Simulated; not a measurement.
## The self-interstitial N_i (6-fold void) in AlN (P6_3mc) at charge +1

One charge state (+1) of a self-interstitial in AlN (P6_3mc), run in a cell of 72 host atoms with 1 N put in.

Main program and level: unnamed code; plane-wave PAW DFT, r2SCAN; relaxation and single points of a defect supercell at fixed charge in a uniform background.

**1. Starting point**

The cell holds 73 atoms: 36 Al and 37 N. Cell: a = 9.320 Å, b = 9.320 Å, c = 9.956 Å, α = 90.0°, β = 90.0°, γ = 120.0°. It derives from AlN (space group P6_3mc). Nearest the centre at fractional (0.768, 0.717, 0.095): N73 at 0.00 Å, N71 at 1.82 Å, Al65 at 1.82 Å, Al62 at 1.82 Å, N60 at 1.82 Å, Al70 at 1.82 Å, N68 at 1.82 Å, N39 at 2.78 Å. The cell carries charge +1.

Coordinates:

```xyz
73
Lattice="9.3196 0.0000 0.0000 -4.6598 8.0710 0.0000 0.0000 0.0000 9.9565" Properties=species:S:1:pos:R:3 pbc="T T T"
Al    1.5533    0.8968    2.4852
Al    0.0000    1.7936    4.9743
N     1.5533    0.8968    4.3848
N     0.0000    1.7936    1.8957
Al    1.5533    0.8968    7.4634
Al    0.0000    1.7936    9.9525
N     1.5533    0.8968    9.3631
N     0.0000    1.7936    6.8739
Al    0.0000    3.5871    2.4852
Al   -1.5533    4.4839    4.9743
N     0.0000    3.5871    4.3848
N    -1.5533    4.4839    1.8957
Al    0.0000    3.5871    7.4634
Al   -1.5533    4.4839    9.9525
N     0.0000    3.5871    9.3631
N    -1.5533    4.4839    6.8739
Al   -1.5533    6.2774    2.4852
Al   -3.1065    7.1742    4.9743
N    -1.5533    6.2774    4.3848
N    -3.1065    7.1742    1.8957
Al   -1.5533    6.2774    7.4634
Al   -3.1065    7.1742    9.9525
N    -1.5533    6.2774    9.3631
N    -3.1065    7.1742    6.8739
Al    4.6598    0.8968    2.4852
Al    3.1065    1.7936    4.9743
N     4.6598    0.8968    4.3848
N     3.1065    1.7936    1.8957
Al    4.6598    0.8968    7.4634
Al    3.1065    1.7936    9.9525
N     4.6598    0.8968    9.3631
N     3.1065    1.7936    6.8739
Al    3.1065    3.5871    2.4852
Al    1.5533    4.4839    4.9743
N     3.1065    3.5871    4.3848
N     1.5533    4.4839    1.8957
Al    3.1065    3.5871    7.4634
Al    1.5533    4.4839    9.9525
N     3.1065    3.5871    9.3631
N     1.5533    4.4839    6.8739
Al    1.5533    6.2774    2.4852
Al    0.0000    7.1742    4.9743
N     1.5533    6.2774    4.3848
N     0.0000    7.1742    1.8957
Al    1.5533    6.2774    7.4634
Al    0.0000    7.1742    9.9525
N     1.5533    6.2774    9.3631
N     0.0000    7.1742    6.8739
Al    7.7663    0.8968    2.4852
Al    6.2130    1.7936    4.9743
N     7.7663    0.8968    4.3848
N     6.2130    1.7936    1.8957
Al    7.7663    0.8968    7.4634
Al    6.2130    1.7936    9.9525
N     7.7663    0.8968    9.3631
N     6.2130    1.7936    6.8739
Al    6.2130    3.5871    2.4852
Al    4.6598    4.4839    4.9743
N     6.2130    3.5871    4.3848
N     4.6598    4.4839    1.8957
Al    6.2130    3.5871    7.4634
Al    4.6598    4.4839    9.9525
N     6.2130    3.5871    9.3631
N     4.6598    4.4839    6.8739
Al    4.6598    6.2774    2.4852
Al    3.1065    7.1742    4.9743
N     4.6598    6.2774    4.3848
N     3.1065    7.1742    1.8957
Al    4.6598    6.2774    7.4634
Al    3.1065    7.1742    9.9525
N     4.6598    6.2774    9.3631
N     3.1065    7.1742    6.8739
N     3.8169    5.7908    0.9459
```

The host's dielectric constants go in as inputs: (4.49, 4.49, 4.72) for the electrons alone, (8.15, 8.15, 9.65) with the ions, computed on the host (DFPT, PBEsol, on the r2SCAN cell), and a cell off the functional's own equilibrium shifts the ionic part.

The cell's shortest repeat is 9.3 Å.

**2. Relaxing the atoms, r2SCAN**

Random displacements of about 0.05 Å break the site symmetry at the start, so that the relaxation can reach a distorted minimum if there is one. Forces are taken at one point at (¼, ¼, ¼). The cell holds 1 electron fewer than the neutral one, with a uniform background that keeps it neutral on the whole.

qp1.relax/input.yaml

```yaml
crystal:
  lattice:
    - [3.10652185, 3.0e-08, 0.0]
    - [-1.55326095, 2.69032682, 0.0]
    - [0.0, 0.0, 4.97823886]
  atoms:
    - { symbol: Al, position: [0.66666667, 0.33333333, 0.49920333] }
    - { symbol: Al, position: [0.33333333, 0.66666667, 0.99920333] }
    - { symbol: "N", position: [0.66666667, 0.33333333, 0.88079667] }
    - { symbol: "N", position: [0.33333333, 0.66666667, 0.38079667] }
  supercell: [3, 3, 2]
  defects:
    - { interstitial: { symbol: "N", position: [0.768304, 0.717485, 0.095] } }
total_charge: 1
basis:
  ecutwfc: 500
  xc_grid: 2
hamiltonian:
  xc: r2scan
  pseudopotentials: { kind: paw, paw: { folder: soft_1 } }
kpoints:
  mp_grid: { grid: [1, 1, 1], shift: [0.25, 0.25, 0.25] }
scf:
  occupations: { method: fixed }
  max_iter: 80
output:
  forces: true
  charged_corrections: { epsilon: [4.49, 4.49, 4.72], static_epsilon: [8.15, 8.15, 9.65] }
relax:
  f_tol: 0.02
  max_steps: 80
  random_displacement: { amplitude: 0.05, seed: 4083 }
checkpoint:
  write: "../qp1.relax.run"
  compress: false
  write_wavefunctions: true
  write_every: 100000
```

The run is started by

```console
> dft run input.yaml --threads 4 --pin off --max-ram 15073MiB --backend cpu --events-out ev --progress --plain --runs-dir out
```

Numbers of over 12 decimals in the logs are rounded to 6 here.

Log:

```text
[... repeated set-up lines and file paths are left out, and long positions are rounded to six places ...]
Engine: dft, aarch64-unknown-linux-gnu
Pseudopotentials: kind: paw
Pseudopotential: Al, paw, valence charge 3, recommended cutoff 500 eV (meta_gga), soft_1/Al.paw
Pseudopotential: N, paw, valence charge 5, recommended cutoff 500 eV (meta_gga), soft_1/N.paw
Functional definition: r2SCAN
  parameter k0 = 0.174
  parameter k1 = 0.065
  parameter a1 = 4.9479
  exchange = r2scan_x(k0 = k0, k1 = k1, a1 = a1)
  correlation = r2scan_c
Crystal: 73 atoms, lattice volume = 748.907 Å³
Basis set: ecut = 500 eV, 18913 PW (Γ), exchange–correlation on 144×144×150 points (8 copies of the dense FFT grid, shifted against one another)
Bands: 219, of which v1, the nominal top of the filled ones, is band 146 counted from 1 (145 counted from 0)
Symmetry: 1 space group operations
k-points: 1
Non-local potential: Al, projectors of the file, l = 0: 2, l = 1: 2, l = 2: 1
Non-local potential: N, projectors of the file, l = 0: 2, l = 1: 2, l = 2: 1
PAW form: soft (Blöchl's): semilocal exchange-correlation on the pseudo side does not see the compensation charge
PAW frozen core: Al, regenerated for the run's functional (the file was generated under x = pbe(κ = 0.804, μ = 0.219515), c = pbe(β = 0.066725))
PAW frozen core: N, regenerated for the run's functional (the file was generated under x = pbe(κ = 0.804, μ = 0.219515), c = pbe(β = 0.066725))
PAW one-centre angular grid: Al, 302 points (default); XC on 160 Gauss nodes
PAW one-centre angular grid: N, 302 points (default); XC on 160 Gauss nodes
Initial density: superposition of atomic densities (chi_scale 0.1, normalization cell, long waves kept (reshape's long-wave potential 0.19 eV rms))
Initial wavefunctions: pseudopotential atomic-orbital guess
Functional: x = r2scan, c = r2scan; τ floored in thin density (d = 2e-4 eV/Å³)
SCF iter   1: F=—  HF=-33848.516907 eV  |F-HF|=—  |Δ(HF+E_count)|=         —  Δρ=1.40e-1  dr2=1.79e2  dr2_τ=2.01e1  ethr=3.10e-3  ⟨swp⟩=6.0  Hψ=748  notcnv=0  defer=71
preconditioner: auto → Resta (q_TF=auto, 2.332 Å⁻¹)  ε∞=3.3  [insulator: Δε(μ)=2.198 eV  Ē_g=15.273 eV  n_scr=156 (ndim 8)  ℏωp=23.2 eV  f_vac=0.000  ε∞_Penn≈3.3]
SCF iter   2: F=—  HF=-33804.198973 eV  |F-HF|=—  |Δ(HF+E_count)|=    4.43e1  Δρ=4.88e-2  dr2=1.23e1  dr2_τ=4.16e0  ethr=3.10e-3  ⟨swp⟩=4.0  Hψ=478  notcnv=0  defer=71
SCF iter   3: F=—  HF=-33807.862487 eV  |F-HF|=—  |Δ(HF+E_count)|=    3.66e0  Δρ=2.51e-2  dr2=3.18e0  dr2_τ=2.06e-1  ethr=3.10e-3  ⟨swp⟩=2.0  Hψ=375  notcnv=0  defer=71
SCF iter   4: F=—  HF=-33808.323198 eV  |F-HF|=—  |Δ(HF+E_count)|=   4.61e-1  Δρ=1.11e-2  dr2=1.10e0  dr2_τ=1.71e-1  ethr=1.09e-3  ⟨swp⟩=3.0  Hψ=304  notcnv=0  defer=71
SCF iter   5: F=—  HF=-33808.121055 eV  |F-HF|=—  |Δ(HF+E_count)|=   2.02e-1  Δρ=1.98e-3  dr2=2.41e-2  dr2_τ=2.93e-3  ethr=3.78e-4  ⟨swp⟩=3.0  Hψ=377  notcnv=0  defer=71
SCF iter   6: F=—  HF=-33808.122724 eV  |F-HF|=—  |Δ(HF+E_count)|=   1.67e-3  Δρ=1.23e-3  dr2=1.36e-2  dr2_τ=1.51e-3  ethr=8.25e-6  ⟨swp⟩=3.0  Hψ=304  notcnv=0  defer=71
SCF iter   7: F=—  HF=-33808.121466 eV  |F-HF|=—  |Δ(HF+E_count)|=   1.26e-3  Δρ=3.06e-4  dr2=7.39e-4  dr2_τ=7.06e-5  ethr=4.64e-6  ⟨swp⟩=2.0  Hψ=302  notcnv=0  defer=71
SCF iter   8: F=—  HF=-33808.121004 eV  |F-HF|=—  |Δ(HF+E_count)|=   4.62e-4  Δρ=1.11e-4  dr2=9.93e-5  dr2_τ=1.23e-5  ethr=2.53e-7  ⟨swp⟩=2.0  Hψ=364  notcnv=0  defer=71
SCF iter   9: F=—  HF=-33808.121002 eV  |F-HF|=—  |Δ(HF+E_count)|=   2.43e-6  Δρ=4.87e-5  dr2=1.80e-5  dr2_τ=2.11e-6  ethr=3.40e-8  ⟨swp⟩=2.0  Hψ=300  notcnv=0  defer=71
SCF iter  10: F=-33808.121001 eV  HF=-33808.121001 eV  |F-HF|=1.69e-7  |Δ(HF+E_count)|=   1.35e-6  Δρ=1.82e-5  dr2=1.57e-6  dr2_τ=1.46e-7  ethr=3.42e-9  ⟨swp⟩=3.0  Hψ=515  notcnv=0
SCF 1 converged in 10 iterations: F = -33808.121001 eV  dr2 = 1.57e-6
  greatest PAW one-centre occupation: 0.893 electrons in one spin orbital (limit 2), on the N atom at site 72 (counted from 0), in its partial waves of l = 0
relax step   1: F+E_penalty+E_count = -33808.12100078 eV  Δ(F+E_penalty+E_count) = +0.000e0 eV  max|allowed force component| = 4.250e0 eV/Å  Δτ_max = 0.0000 Å  (10 SCF iters, dr2 threshold 1.00e-5 eV, accepted)
[... the SCF cycles and remarks between the steps are left out from here to the last step ...]
relax step   2: F+E_penalty+E_count = -33810.85745679 eV  Δ(F+E_penalty+E_count) = -2.736e0 eV  max|allowed force component| = 2.538e0 eV/Å  Δτ_max = 0.0875 Å  (7 SCF iters, dr2 threshold 1.00e-4 eV, accepted)
relax step   3: F+E_penalty+E_count = -33812.35089282 eV  Δ(F+E_penalty+E_count) = -1.493e0 eV  max|allowed force component| = 1.182e0 eV/Å  Δτ_max = 0.2000 Å  (7 SCF iters, dr2 threshold 1.00e-4 eV, accepted)
relax step   4: F+E_penalty+E_count = -33812.90852454 eV  Δ(F+E_penalty+E_count) = -5.576e-1 eV  max|allowed force component| = 7.632e-1 eV/Å  Δτ_max = 0.2000 Å  (6 SCF iters, dr2 threshold 1.00e-4 eV, accepted)
relax step   5: F+E_penalty+E_count = -33813.03042998 eV  Δ(F+E_penalty+E_count) = -1.219e-1 eV  max|allowed force component| = 9.295e-1 eV/Å  Δτ_max = 0.2000 Å  (6 SCF iters, dr2 threshold 1.00e-4 eV, accepted)
relax step   6: F+E_penalty+E_count = -33813.09150984 eV  Δ(F+E_penalty+E_count) = -6.108e-2 eV  max|allowed force component| = 2.688e-1 eV/Å  Δτ_max = 0.0487 Å  (5 SCF iters, dr2 threshold 1.00e-4 eV, accepted)
relax step   7: F+E_penalty+E_count = -33813.00209564 eV  Δ(F+E_penalty+E_count) = +8.941e-2 eV  max|allowed force component| = 7.812e-1 eV/Å  Δτ_max = 0.1494 Å  (6 SCF iters, dr2 threshold 6.04e-6 eV, rejected (line search))
relax step   8: F+E_penalty+E_count = -33813.10774168 eV  Δ(F+E_penalty+E_count) = -1.623e-2 eV  max|allowed force component| = 1.625e-1 eV/Å  Δτ_max = 0.0503 Å  (8 SCF iters, accepted)
relax step   9: F+E_penalty+E_count = -33813.11562173 eV  Δ(F+E_penalty+E_count) = -7.880e-3 eV  max|allowed force component| = 3.356e-1 eV/Å  Δτ_max = 0.0419 Å  (6 SCF iters, dr2 threshold 2.21e-6 eV, accepted)
relax step  10: F+E_penalty+E_count = -33813.13677014 eV  Δ(F+E_penalty+E_count) = -2.115e-2 eV  max|allowed force component| = 5.897e-1 eV/Å  Δτ_max = 0.0986 Å  (6 SCF iters, dr2 threshold 4.12e-5 eV, accepted)
relax step  11: F+E_penalty+E_count = -33813.17291620 eV  Δ(F+E_penalty+E_count) = -3.615e-2 eV  max|allowed force component| = 1.001e0 eV/Å  Δτ_max = 0.1946 Å  (6 SCF iters, dr2 threshold 1.00e-4 eV, accepted)
relax step  12: F+E_penalty+E_count = -33813.33701311 eV  Δ(F+E_penalty+E_count) = -1.641e-1 eV  max|allowed force component| = 1.466e0 eV/Å  Δτ_max = 0.2000 Å  (6 SCF iters, dr2 threshold 1.00e-4 eV, accepted)
relax step  13: F+E_penalty+E_count = -33813.62548793 eV  Δ(F+E_penalty+E_count) = -2.885e-1 eV  max|allowed force component| = 1.453e0 eV/Å  Δτ_max = 0.1926 Å  (8 SCF iters, dr2 threshold 1.00e-4 eV, accepted)
relax step  14: F+E_penalty+E_count = -33814.10370413 eV  Δ(F+E_penalty+E_count) = -4.782e-1 eV  max|allowed force component| = 6.130e-1 eV/Å  Δτ_max = 0.2000 Å  (8 SCF iters, dr2 threshold 1.00e-4 eV, accepted)
relax step  15: F+E_penalty+E_count = -33814.14558737 eV  Δ(F+E_penalty+E_count) = -4.188e-2 eV  max|allowed force component| = 1.551e0 eV/Å  Δτ_max = 0.1951 Å  (8 SCF iters, dr2 threshold 6.68e-5 eV, accepted)
relax step  16: F+E_penalty+E_count = -33814.20526548 eV  Δ(F+E_penalty+E_count) = -5.968e-2 eV  max|allowed force component| = 6.685e-1 eV/Å  Δτ_max = 0.1522 Å  (8 SCF iters, dr2 threshold 1.00e-4 eV, accepted)
relax step  17: F+E_penalty+E_count = -33814.14062480 eV  Δ(F+E_penalty+E_count) = +6.464e-2 eV  max|allowed force component| = 1.163e0 eV/Å  Δτ_max = 0.2000 Å  (6 SCF iters, dr2 threshold 8.30e-5 eV, rejected (line search))
relax step  18: F+E_penalty+E_count = -33814.27419848 eV  Δ(F+E_penalty+E_count) = -6.893e-2 eV  max|allowed force component| = 1.601e-1 eV/Å  Δτ_max = 0.0928 Å  (10 SCF iters, accepted)
relax step  19: F+E_penalty+E_count = -33814.27671798 eV  Δ(F+E_penalty+E_count) = -2.519e-3 eV  max|allowed force component| = 9.720e-2 eV/Å  Δτ_max = 0.0110 Å  (6 SCF iters, dr2 threshold 1.60e-6 eV, accepted)
relax step  20: F+E_penalty+E_count = -33814.27715358 eV  Δ(F+E_penalty+E_count) = -4.356e-4 eV  max|allowed force component| = 3.653e-2 eV/Å  Δτ_max = 0.0055 Å  (5 SCF iters, dr2 threshold 5.90e-7 eV, accepted)
relax step  21: F+E_penalty+E_count = -33814.27730386 eV  Δ(F+E_penalty+E_count) = -1.503e-4 eV  max|allowed force component| = 3.106e-2 eV/Å  Δτ_max = 0.0039 Å  (6 SCF iters, accepted)
SCF iter   1: F=—  HF=-33814.277926 eV  |F-HF|=—  |Δ(HF+E_count)|=         —  Δρ=5.59e-4  dr2=1.02e-3  dr2_τ=1.42e-3  ethr=3.96e-6  ⟨swp⟩=5.0  Hψ=536  notcnv=0  defer=71
SCF iter   2: F=—  HF=-33814.278027 eV  |F-HF|=—  |Δ(HF+E_count)|=   1.01e-4  Δρ=3.52e-4  dr2=4.59e-4  dr2_τ=4.18e-5  ethr=3.48e-7  ⟨swp⟩=2.0  Hψ=374  notcnv=0  defer=64
SCF iter   3: F=—  HF=-33814.278051 eV  |F-HF|=—  |Δ(HF+E_count)|=   2.41e-5  Δρ=4.76e-4  dr2=9.54e-4  dr2_τ=9.12e-5  ethr=1.57e-7  ⟨swp⟩=2.0  Hψ=302  notcnv=0  defer=64
SCF iter   4: F=—  HF=-33814.277980 eV  |F-HF|=—  |Δ(HF+E_count)|=   7.09e-5  Δρ=4.41e-5  dr2=6.16e-6  dr2_τ=4.96e-7  ethr=1.57e-7  ⟨swp⟩=2.0  Hψ=301  notcnv=0  defer=64
SCF iter   5: F=—  HF=-33814.277473 eV  |F-HF|=—  |Δ(HF+E_count)|=   5.08e-4  Δρ=1.40e-5  dr2=7.21e-7  dr2_τ=9.58e-8  ethr=2.11e-9  ⟨swp⟩=2.0  Hψ=301  notcnv=0  defer=64
SCF iter   6: F=-33814.277473 eV  HF=-33814.277473 eV  |F-HF|=3.80e-9  |Δ(HF+E_count)|=   1.95e-7  Δρ=2.48e-6  dr2=2.65e-8  dr2_τ=5.87e-9  ethr=3.42e-11  ⟨swp⟩=3.0  Hψ=673  notcnv=0
SCF 22 converged in 6 iterations: F = -33814.277473 eV  dr2 = 2.65e-8
relax step  22: F+E_penalty+E_count = -33814.27747280 eV  Δ(F+E_penalty+E_count) = -1.689e-4 eV  max|allowed force component| = 1.882e-2 eV/Å  Δτ_max = 0.0073 Å  (6 SCF iters, accepted)
NSCF: frozen V_eff on 1 k-points
the band table was solved once a step of the walk had ended and its energy, with any forces and stress, was formed, with the checks that follow a solve (1174 applications of the Hamiltonian). They found nothing against the state; [...]
iter 1 solved again at ethr=9.09e-12 eV; its pass at ethr=3.10e-3 eV (dr2=2.65e-8 eV) is discarded
SCF iter   1: F=—  HF=-33814.277473 eV  |F-HF|=—  |Δ(HF+E_count)|=         —  Δρ=2.48e-6  dr2=2.65e-8  dr2_τ=5.87e-9  ethr=9.09e-12  ⟨swp⟩=1.0  Hψ=608  notcnv=0
SCF iter   2: F=-33814.277473 eV  HF=-33814.277473 eV  |F-HF|=4.72e-9  |Δ(HF+E_count)|=   6.58e-9  Δρ=1.24e-6  dr2=6.35e-9  dr2_τ=6.94e-10  ethr=9.08e-12  ⟨swp⟩=3.0  Hψ=515  notcnv=0
SCF 23 converged in 2 iterations: F = -33814.277473 eV  dr2 = 6.35e-9
NSCF: frozen V_eff on 1 k-points
the band table was solved once a step of the walk had ended and its energy, with any forces and stress, was formed, with the checks that follow a solve (799 applications of the Hamiltonian). They found nothing against the state; [...]
SCF converged after 2 iterations
Free energy (F): -33814.277473 eV
Harris-Foulkes:  -33814.277473 eV  (|F-HF|=4.72e-9)
Internal energy: -33814.277473 eV  (E = F + TS)
E sigma→0 (E₀):  -33814.277473 eV
Fermi energy:    8.342399 eV
--- Per-component energies (eV) ---
  E_band       = 412.031226
  E_kinetic    = 5810.309883
  E_local      = -7844.777106  (includes V_loc(G=0)·N_el)
  E_nonlocal   = 1608.401843
  E_hartree    = 2917.100300
  E_xc         = -3519.469148
  E_vxc        = -4319.009419  (∫ρ·V_xc dr)
  E_paw        = -21910.342134  (= ΣΔE_a)
  E_vpaw       = -908.192343  (= ΣTr[D̂ρ^β])
  E_aug_tail   = 0.000379  (compensation charges beyond the density's cutoff)
  E_vtau       = 231.097446  (kinetic-family band-sum trace: ∫τ·v_τ [+ j·A + Jᵃ·Aᵃ] dr)
  E_ewald      = -10872.243701
  E_core_change = -3.257789  (= ΣΔE_core)
  E_smearing   = -0.000000  (= −TS)
  E_closure    = -0.000000  (closes the sum)
  E_deformation_potential = 17.387819  (in the stress; not in F)
  Σ components = -33814.277473   (vs F -33814.277473, Δ=0.00e0)
--- Forces (eV/Å), atoms counted from 1 ---
  atom   1  Al    -0.00037529    -0.00013848     0.00126979
  atom   2  Al    -0.00094119    -0.00101319    -0.00071756
  [... 30 atoms left out ...]
  atom  33  Al     0.00042311     0.00081549     0.00056416
  [... 5 atoms left out ...]
  atom  39  N     -0.00292381     0.00429822     0.00088457
  [... 7 atoms left out ...]
  atom  47  N      0.00395862     0.00042426    -0.00091722
  [... 12 atoms left out ...]
  atom  60  N     -0.00034655    -0.00270136    -0.00142388
  [... 1 atom left out ...]
  atom  62  Al    -0.00931634    -0.00041993     0.00445461
  [... 2 atoms left out ...]
  atom  65  Al    -0.00409688     0.00072977    -0.00029450
  [... 2 atoms left out ...]
  atom  68  N     -0.00347259     0.00334216     0.00347499
  [... 1 atom left out ...]
  atom  70  Al     0.00535216     0.00429099    -0.00428562
  atom  71  N      0.00875870     0.01001093    -0.01459445
  [... 1 atom left out ...]
  atom  73  N      0.00205925    -0.01552118     0.01913349
  max |Σ_I F_I| component: 2.40e-2 eV/Å
--- Charged-cell corrections in eV (Makov–Payne, q = +1.000 e, ε = [8.150, 8.150, 9.650]) ---
  F (periodic)     = -33814.277473  (uncorrected; the corrections below are reported, never added to it)
  E_corr1          = +0.262777  (monopole, q²α_M/2ε̄L, of the cell on which ε is isotropic)
  F Makov-Payne    = -33814.014695  (F + E_corr1; no measured alignment; for a localised charge, not one spread in a band: unchecked)
  no potential alignment in this run, which stands beside a crystal: run the host's input off dft write-host-input, and read the two finished runs by dft place-levels (neither reads a slab, a wire or a sheet, whose cell leaves a vacuum)
--- Band table (eV) ---
  k-point 0: bands = ["-14.0418", "-8.6416", "-8.3663", "-8.3281", [... 211 left out ...] "17.9463", "17.9655", "18.1111", "18.4947"]
--- Relaxed structure (22 steps of the walk, 20 accepted, 0 SCFs on fresh bases) ---
  F+E_penalty+E_count = -33814.27747280 eV   max|allowed force component| = 1.882e-2 eV/Å
  atoms:
    - { symbol: Al, position: [0.220566, 0.114218, 0.252218] }
    - { symbol: Al, position: [0.110586, 0.223273, 0.503762] }
    [... 30 atoms left out ...]
    - { symbol: Al, position: [0.548873, 0.442686, 0.253935] }
    [... 5 atoms left out ...]
    - { symbol: N, position: [0.542264, 0.434595, 0.939570] }
    [... 7 atoms left out ...]
    - { symbol: N, position: [0.554194, 0.777878, 0.944052] }
    [... 12 atoms left out ...]
    - { symbol: N, position: [0.773070, 0.552930, 0.194827] }
    [... 1 atom left out ...]
    - { symbol: Al, position: [0.750653, 0.522738, 1.007565] }
    [... 2 atoms left out ...]
    - { symbol: Al, position: [0.885157, 0.778560, 0.251339] }
    [... 2 atoms left out ...]
    - { symbol: N, position: [0.772176, 0.893600, 0.207313] }
    [... 1 atom left out ...]
    - { symbol: Al, position: [0.762392, 0.902337, 1.023334] }
    - { symbol: N, position: [0.949842, 0.789987, 0.903214] }
    [... 1 atom left out ...]
    - { symbol: N, position: [0.826037, 0.747365, -0.018905] }
```

It took 4.7 min on 4 threads of Arm Neoverse V1, shared host; peak memory 1.6 GiB; 18 min of CPU time.

Step by step:

```tsv
step	energy less that of the first step (eV)	largest force component (eV/Å)
1	0.0000	4.2503
2	-2.7365	2.5381
3	-4.2299	1.1817
4	-4.7875	0.7632
5	-4.9094	0.9295
6	-4.9705	0.2688
7	-4.8811	0.7812
8	-4.9867	0.1625
9	-4.9946	0.3356
10	-5.0158	0.5897
11	-5.0519	1.0014
12	-5.2160	1.4664
13	-5.5045	1.4534
14	-5.9827	0.6130
15	-6.0246	1.5512
16	-6.0843	0.6685
17	-6.0196	1.1628
18	-6.1532	0.1601
19	-6.1557	0.0972
20	-6.1562	0.0365
21	-6.1563	0.0311
22	-6.1565	0.0188
```

Relaxation steps 7, 17 were tried and not accepted.

The atoms that moved most (Å, from the sites as typed, ahead of the random displacement, the mean shift of all atoms taken out):

```tsv
atom	dx	dy	dz	length
N73	0.400	0.240	-1.137	1.229
N71	0.512	0.097	-0.373	0.641
Al69	0.097	-0.055	-0.326	0.345
Al70	-0.205	0.107	0.234	0.329
Al62	-0.099	-0.266	0.077	0.294
Al22	0.180	0.173	0.048	0.254
N68	-0.073	0.037	0.166	0.185
N24	0.072	0.038	-0.084	0.117
```

The largest force component ends at 0.0188 eV/Å, within the tolerance of 0.02 eV/Å. The energy fell by 6.16 eV, counted from the randomly displaced start.

Neighbours of N73 at the end:

```tsv
atom	distance (Å)
N71	1.278
Al70	1.863
Al62	1.864
Al22	2.554
N60	2.676
Al69	2.690
N47	2.712
Al65	2.733
```

Among the atoms that came to bonding distance: N71–N73 1.28 Å (from 1.82).

(Continued in part 2 of 2.)

[Logs are printed without paths, hosts, clocks, repeated set-up lines and the standing remarks that a program may print on its own settings, such as how far it seeks lower states.]

[Hosts, paths, dates, database ids (printed as entryN), source tags and the programs' standing remarks are cut or masked in the printed files.]

[A defect's name tells the site on which it was built; relaxed atoms can leave that site.]

[For some hosts the program warned that the k-mesh of the response run may be too coarse for force constants and the static dielectric constant; such warnings are not shown here.]
